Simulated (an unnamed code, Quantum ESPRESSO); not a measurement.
**Quantum ESPRESSO and the unnamed code on the carriers of SrCl2**

How far can the band-edge numbers of SrCl2 be trusted? Compute them twice, with different programs.

Program: Quantum ESPRESSO 7.5 and the unnamed code. Level of theory: DFT LDA, scalar-relativistic, plane waves, GBRV ultrasoft pseudopotentials, in the first sound run; inputs show where later runs differ. Results are calculated unless marked as measured.

## (1) The structure

The structure is cubic, space group Fm-3m (No. 225). Conventional cell: a = 6.799 Å, b = 6.799 Å, c = 6.799 Å, α = 90.00°, β = 90.00°, γ = 90.00°. Nearest to Sr lie 8 Cl at 2.94 Å. Nearest to Cl lie 4 Sr at 2.94 Å. Farther neighbours and most contacts between anions are not listed.

Structure file:

```cif
data_structure
_symmetry_space_group_name_H-M 'P 1'
_symmetry_Int_Tables_number 1
_cell_length_a 4.8076
_cell_length_b 4.8076
_cell_length_c 4.8076
_cell_angle_alpha 60.000
_cell_angle_beta 60.000
_cell_angle_gamma 60.000
_cell_volume 78.57
loop_
_atom_site_label
_atom_site_type_symbol
_atom_site_fract_x
_atom_site_fract_y
_atom_site_fract_z
_atom_site_occupancy
Sr1 Sr 0.00000 0.00000 0.00000 1
Cl2 Cl 0.25000 0.25000 0.25000 1
Cl3 Cl 0.75000 0.75000 0.75000 1
```

## (2) Ground state, Quantum ESPRESSO

The self-consistent density of the unstrained cell, on which its band runs build.

scf.in reads:

```
 &control
    calculation='scf',
    prefix='x',
    outdir='./tmp',
    pseudo_dir='./pseudo',
    tprnfor=.true.,
    tstress=.true.,
 /
 &system
    ibrav=0,
    nat=3,
    ntyp=2,
    ecutwfc=40.0,
    ecutrho=240.0,
    occupations='fixed',
    nbnd=14,
 /
 &electrons
    conv_thr=1.0d-12,
    mixing_beta=0.7,
    electron_maxstep=100,
 /
ATOMIC_SPECIES
 Sr     87.6200  Sr.upf
 Cl     35.4500  Cl.upf
CELL_PARAMETERS angstrom
     0.000000000    3.399473375    3.399473375
     3.399473375    0.000000000    3.399473375
     3.399473375    3.399473375    0.000000000
ATOMIC_POSITIONS crystal
 Sr     0.000000000   0.000000000   0.000000000
 Cl     0.250000000   0.250000000   0.250000000
 Cl     0.750000000   0.750000000   0.750000000
K_POINTS automatic
 6 6 6 0 0 0
```

On the command line:

```
$ OMP_NUM_THREADS=1 mpirun -n 4 pw.x -nk 4 -in scf.in > scf.out
```

Log:

```text
Program PWSCF v.7.5

     This program is part of the open-source Quantum ESPRESSO suite
     for quantum simulation of materials; please cite
         "P. Giannozzi et al., J. Phys.:Condens. Matter 21 395502 (2009);
         "P. Giannozzi et al., J. Phys.:Condens. Matter 29 465901 (2017);
         "P. Giannozzi et al., J. Chem. Phys. 152 154105 (2020);
     in publications or presentations arising from this work. More details at

     Message from routine setup:
     using ibrav=0 with symmetry is DISCOURAGED, use correct ibrav instead

     G-vector sticks info
     --------------------
     sticks:   dense  smooth     PW     G-vecs:    dense   smooth      PW
     Sum        1369     913    271                33319    18149    2975

     Using Slab Decomposition

     bravais-lattice index     =            0
     lattice parameter (alat)  =       9.0850  a.u.
     unit-cell volume          =     530.2266 (a.u.)^3
     number of atoms/cell      =            3
     number of atomic types    =            2
     number of electrons       =        24.00
     number of Kohn-Sham states=           14
     kinetic-energy cutoff     =      40.0000  Ry
     charge density cutoff     =     240.0000  Ry
     scf convergence threshold =      1.0E-12
     mixing beta               =       0.7000
     number of iterations used =            8  plain     mixing
     Exchange-correlation=  SLA  PZ   NOGX NOGC
                           (   1   1   0   0   0   0   0)

     celldm(1)=   9.085012  celldm(2)=   0.000000  celldm(3)=   0.000000
     celldm(4)=   0.000000  celldm(5)=   0.000000  celldm(6)=   0.000000

     crystal axes: (cart. coord. in units of alat)
               a(1) = (   0.000000   0.707107   0.707107 )
               a(2) = (   0.707107   0.000000   0.707107 )
               a(3) = (   0.707107   0.707107   0.000000 )

     reciprocal axes: (cart. coord. in units 2 pi/alat)
               b(1) = ( -0.707107  0.707107  0.707107 )
               b(2) = (  0.707107 -0.707107  0.707107 )
               b(3) = (  0.707107  0.707107 -0.707107 )

     PseudoPot. # 1 for Sr read from file:
     ./pseudo/Sr.upf
     Pseudo is Ultrasoft + core correction, Zval = 10.0
     Using radial grid of  883 points,  6 beta functions with:
                l(1) =   0
                l(2) =   0
                l(3) =   1
                l(4) =   1
                l(5) =   2
                l(6) =   2
     Q(r) pseudized with  6 coefficients,  rinner =    1.400   1.400   1.400
                                                       1.400   1.400

     PseudoPot. # 2 for Cl read from file:
     ./pseudo/Cl.upf
     Pseudo is Ultrasoft + core correction, Zval =  7.0
     Using radial grid of  909 points,  6 beta functions with:
                l(1) =   0
                l(2) =   0
                l(3) =   1
                l(4) =   1
                l(5) =   2
                l(6) =   2
     Q(r) pseudized with  8 coefficients,  rinner =    1.300   1.300   1.300
                                                       1.300   1.300

     atomic species   valence    mass     pseudopotential
     Sr               10.00    87.62000     Sr( 1.00)
     Cl                7.00    35.45000     Cl( 1.00)

     48 Sym. Ops., with inversion, found

   Cartesian axes

     site n.     atom                  positions (alat units)
         1        Sr     tau(   1) = (   0.0000000   0.0000000   0.0000000  )
         2        Cl     tau(   2) = (   0.3535534   0.3535534   0.3535534  )
         3        Cl     tau(   3) = (   1.0606602   1.0606602   1.0606602  )

     number of k points=    16
                       cart. coord. in units 2pi/alat
        k(    1) = (   0.0000000   0.0000000   0.0000000), wk =   0.0092593
        k(    2) = (   0.1178511   0.1178511  -0.1178511), wk =   0.0740741
        k(    3) = (   0.2357023   0.2357023  -0.2357023), wk =   0.0740741
        k(    4) = (  -0.3535534  -0.3535534   0.3535534), wk =   0.0370370
        k(    5) = (   0.2357023   0.0000000  -0.0000000), wk =   0.0555556
        k(    6) = (   0.3535534   0.1178511  -0.1178511), wk =   0.2222222
        k(    7) = (  -0.2357023  -0.4714045   0.4714045), wk =   0.2222222
        k(    8) = (  -0.1178511  -0.3535534   0.3535534), wk =   0.2222222
        k(    9) = (   0.0000000  -0.2357023   0.2357023), wk =   0.1111111
        k(   10) = (   0.4714045   0.0000000  -0.0000000), wk =   0.0555556
        k(   11) = (  -0.1178511  -0.5892557   0.5892557), wk =   0.2222222
        k(   12) = (  -0.0000000  -0.4714045   0.4714045), wk =   0.1111111
        k(   13) = (  -0.7071068   0.0000000   0.0000000), wk =   0.0277778
        k(   14) = (  -0.2357023  -0.4714045   0.7071068), wk =   0.2222222
        k(   15) = (  -0.1178511  -0.3535534   0.5892557), wk =   0.2222222
        k(   16) = (  -0.7071068   0.2357023   0.0000000), wk =   0.1111111

     Dense  grid:    33319 G-vectors     FFT dimensions: (  45,  45,  45)

     Smooth grid:    18149 G-vectors     FFT dimensions: (  40,  40,  40)

     Check: negative core charge=   -0.000003

     Initial potential from superposition of free atoms

     starting charge      23.9729, renormalised to      24.0000

     negative rho (up, down):  9.203E-02 0.000E+00
     Starting wfcs are   21 randomized atomic wfcs

     per-process dynamical memory:    46.9 Mb

     Self-consistent Calculation

     iteration #  1     ecut=    40.00 Ry     beta= 0.70
     Davidson diagonalization with overlap
     ethr =  1.00E-02,  avg # of iterations =  3.6

     Threshold (ethr) on eigenvalues was too large:
     Diagonalizing with lowered threshold

     Davidson diagonalization with overlap
     ethr =  5.15E-04,  avg # of iterations =  1.5

     negative rho (up, down):  9.388E-02 0.000E+00

     total energy              =    -137.30553502 Ry
     estimated scf accuracy    <       0.11680697 Ry

     iteration #  2     ecut=    40.00 Ry     beta= 0.70
     Davidson diagonalization with overlap
     ethr =  4.87E-04,  avg # of iterations =  3.2

     negative rho (up, down):  9.367E-02 0.000E+00

     total energy              =    -137.34181834 Ry
     estimated scf accuracy    <       0.02844079 Ry

     iteration #  3     ecut=    40.00 Ry     beta= 0.70
     Davidson diagonalization with overlap
     ethr =  1.19E-04,  avg # of iterations =  2.2

     negative rho (up, down):  9.384E-02 0.000E+00

     total energy              =    -137.34648187 Ry
     estimated scf accuracy    <       0.00057000 Ry

     iteration #  4     ecut=    40.00 Ry     beta= 0.70
     Davidson diagonalization with overlap
     ethr =  2.38E-06,  avg # of iterations =  7.4

     negative rho (up, down):  9.379E-02 0.000E+00

     total energy              =    -137.34667018 Ry
     estimated scf accuracy    <       0.00015037 Ry

     iteration #  5     ecut=    40.00 Ry     beta= 0.70
     Davidson diagonalization with overlap
     ethr =  6.27E-07,  avg # of iterations =  3.1

     negative rho (up, down):  9.377E-02 0.000E+00

     total energy              =    -137.34668509 Ry
     estimated scf accuracy    <       0.00000911 Ry

     iteration #  6     ecut=    40.00 Ry     beta= 0.70
     Davidson diagonalization with overlap
     ethr =  3.79E-08,  avg # of iterations =  3.8

     negative rho (up, down):  9.376E-02 0.000E+00

     total energy              =    -137.34669056 Ry
     estimated scf accuracy    <       0.00000147 Ry

     iteration #  7     ecut=    40.00 Ry     beta= 0.70
     Davidson diagonalization with overlap
     ethr =  6.14E-09,  avg # of iterations =  3.6

     negative rho (up, down):  9.375E-02 0.000E+00

     total energy              =    -137.34669091 Ry
     estimated scf accuracy    <       0.00000009 Ry

     iteration #  8     ecut=    40.00 Ry     beta= 0.70
     Davidson diagonalization with overlap
     ethr =  3.72E-10,  avg # of iterations =  3.6

     negative rho (up, down):  9.374E-02 0.000E+00

     total energy              =    -137.34669093 Ry
     estimated scf accuracy    <       0.00000002 Ry

     iteration #  9     ecut=    40.00 Ry     beta= 0.70
     Davidson diagonalization with overlap
     ethr =  8.45E-11,  avg # of iterations =  2.7

     negative rho (up, down):  9.375E-02 0.000E+00

     total energy              =    -137.34669094 Ry
     estimated scf accuracy    <          9.5E-10 Ry

     iteration # 10     ecut=    40.00 Ry     beta= 0.70
     Davidson diagonalization with overlap
     ethr =  3.97E-12,  avg # of iterations =  3.1

     negative rho (up, down):  9.375E-02 0.000E+00

     total energy              =    -137.34669094 Ry
     estimated scf accuracy    <          3.7E-10 Ry

     iteration # 11     ecut=    40.00 Ry     beta= 0.70
     Davidson diagonalization with overlap
     ethr =  1.56E-12,  avg # of iterations =  2.2

     negative rho (up, down):  9.375E-02 0.000E+00

     total energy              =    -137.34669094 Ry
     estimated scf accuracy    <          4.7E-12 Ry

     iteration # 12     ecut=    40.00 Ry     beta= 0.70
     Davidson diagonalization with overlap
     ethr =  1.00E-13,  avg # of iterations =  2.7

     negative rho (up, down):  9.375E-02 0.000E+00

     total energy              =    -137.34669094 Ry
     estimated scf accuracy    <          2.8E-12 Ry

     iteration # 13     ecut=    40.00 Ry     beta= 0.70
     Davidson diagonalization with overlap
     ethr =  1.00E-13,  avg # of iterations =  1.0

     negative rho (up, down):  9.375E-02 0.000E+00

     total energy              =    -137.34669094 Ry
     estimated scf accuracy    <          1.8E-12 Ry

     iteration # 14     ecut=    40.00 Ry     beta= 0.70
     Davidson diagonalization with overlap
     ethr =  1.00E-13,  avg # of iterations =  1.0

     negative rho (up, down):  9.375E-02 0.000E+00

     End of self-consistent calculation

          k = 0.0000 0.0000 0.0000 (  2229 PWs)   bands (ev):

   -28.7995 -10.8704 -10.8704 -10.8704  -9.8140  -8.7629   1.2240   1.2240
     1.2240   3.3165   3.3165   3.3165   8.8671   9.4710

          k = 0.1179 0.1179-0.1179 (  2244 PWs)   bands (ev):

   -28.7982 -11.0439 -10.8760 -10.8760  -9.5677  -8.8313   1.3411   1.3411
     1.4536   2.9493   3.1379   3.1379   9.5061   9.7287

          k = 0.2357 0.2357-0.2357 (  2247 PWs)   bands (ev):

   -28.7954 -11.2682 -10.8870 -10.8870  -9.3220  -8.8273   1.6300   1.6300
     1.8862   2.3427   2.7603   2.7603  10.1081  10.3213

          k =-0.3536-0.3536 0.3536 (  2276 PWs)   bands (ev):

   -28.7940 -11.3514 -10.8925 -10.8925  -9.3300  -8.7149   1.8458   1.8458
     1.9867   2.1763   2.5146   2.5146  10.2022  10.2022

          k = 0.2357 0.0000-0.0000 (  2249 PWs)   bands (ev):

   -28.7977 -11.0840 -10.8838 -10.8838  -9.4787  -8.8650   1.2903   1.2903
     1.7307   2.4098   3.3326   3.3326   9.4734   9.8677

          k = 0.3536 0.1179-0.1179 (  2266 PWs)   bands (ev):

   -28.7954 -11.2454 -10.9245 -10.8959  -9.1947  -8.9284   1.4440   1.4500
     1.7559   2.2990   3.1256   3.1549   9.6714  10.3654

          k =-0.2357-0.4714 0.4714 (  2261 PWs)   bands (ev):

   -28.7935 -11.3150 -10.9975 -10.9003  -9.1734  -8.7856   1.3795   1.6056
     1.7408   2.7284   2.7424   2.9032   9.7631  10.3978

          k =-0.1179-0.3536 0.3536 (  2278 PWs)   bands (ev):

   -28.7940 -11.2802 -11.0093 -10.8926  -9.1597  -8.8357   1.3045   1.7896
     1.9868   2.3459   2.4441   3.2111   9.7572  10.3508

          k = 0.0000-0.2357 0.2357 (  2263 PWs)   bands (ev):

   -28.7963 -11.1733 -10.9335 -10.8804  -9.3029  -8.9040   1.2811   1.6301
     1.8962   2.3321   2.6962   3.3553   9.8030  10.0586

          k = 0.4714 0.0000-0.0000 (  2269 PWs)   bands (ev):

   -28.7940 -11.3506 -10.9104 -10.9104  -9.0558  -8.9472   1.0694   1.4671
     1.4671   2.9262   3.2876   3.2876   9.1540  11.0628

          k =-0.1179-0.5893 0.5893 (  2268 PWs)   bands (ev):

   -28.7926 -11.3760 -10.9974 -10.9159  -9.0670  -8.7974   0.7616   1.5271
     1.6241   3.0663   3.1591   3.4234   9.1464  10.8981

          k =-0.0000-0.4714 0.4714 (  2285 PWs)   bands (ev):

   -28.7926 -11.2435 -11.1637 -10.9070  -8.9936  -8.8464   0.9168   1.5168
     1.8798   2.6032   2.9601   3.4792   9.4893  10.7438

          k =-0.7071 0.0000 0.0000 (  2272 PWs)   bands (ev):

   -28.7921 -11.4498 -10.9236 -10.9236  -9.1454  -8.7024   0.5086   1.5865
     1.5865   3.2162   3.2162   3.6928   8.7934  10.7222

          k =-0.2357-0.4714 0.7071 (  2268 PWs)   bands (ev):

   -28.7935 -11.2934 -11.0316 -10.9057  -8.9759  -8.9625   1.2296   1.2962
     1.8392   2.6964   2.9012   3.3463   9.5189  10.4078

          k =-0.1179-0.3536 0.5893 (  2260 PWs)   bands (ev):

   -28.7926 -11.2545 -11.1470 -10.9131  -8.9917  -8.8480   1.0487   1.2311
     2.1855   2.3514   3.2211   3.3156   9.6303  10.5070

          k =-0.7071 0.2357 0.0000 (  2266 PWs)   bands (ev):

   -28.7921 -11.3383 -11.0801 -10.9242  -9.0092  -8.7926   0.7210   1.3085
     1.9325   2.7346   3.2851   3.6095   9.3187  10.7777

     highest occupied, lowest unoccupied level (ev):     3.6928    8.7934

!    total energy              =    -137.34669094 Ry
     estimated scf accuracy    <          2.5E-14 Ry

     The total energy is the sum of the following terms:
     one-electron contribution =     -25.73562748 Ry
     hartree contribution      =      22.01965227 Ry
     xc contribution           =     -37.18579203 Ry
     ewald contribution        =     -96.44492369 Ry

     convergence has been achieved in  14 iterations

     negative rho (up, down):  9.375E-02 0.000E+00

     Forces acting on atoms (cartesian axes, Ry/au):

     atom    1 type  1   force =    -0.00000000   -0.00000000    0.00000000
     atom    2 type  2   force =    -0.00000000   -0.00000000    0.00000000
     atom    3 type  2   force =    -0.00000000    0.00000000    0.00000000

     Total force =     0.000000     Total SCF correction =     0.000000

     Computing stress (Cartesian axis) and pressure

     negative rho (up, down):  9.375E-02 0.000E+00
          total   stress  (Ry/bohr**3)                   (kbar)     P=       -0.05
  -0.00000032  -0.00000000  -0.00000000           -0.05       -0.00       -0.00
  -0.00000000  -0.00000032  -0.00000000           -0.00       -0.05       -0.00
  -0.00000000  -0.00000000  -0.00000032           -0.00       -0.00       -0.05

     Writing all to output data dir ./tmp/x.save/ :
     XML data file, charge density, pseudopotentials, collected wavefunctions

   JOB DONE.
```

The job ended after 11 s (4 MPI ranks of Arm Neoverse N1, shared host; peak memory 0.09 GiB).

This step gave:

```yaml
free_energy: -1868.6969 eV
energy_per_atom: -622.8990 eV
volume_per_atom: 26.19 Å³
pressure: -0.005 GPa
gap_on_the_ground_state_mesh: 5.101 eV
```

At this level the gap is 5.10 eV on the k-mesh of the self-consistent run, which can miss the band edges.

(Part 1 of 4 ends here.)

[Launcher and loader lines and one remark on files are left out of these logs.]

[Logs are printed without paths, hosts, clocks, repeated set-up lines and the standing remarks that a program may print on its own settings, such as how far it seeks lower states.]

[Hosts, paths, dates, database ids (printed as entryN), source tags and the programs' standing remarks are cut or masked in the printed files.]
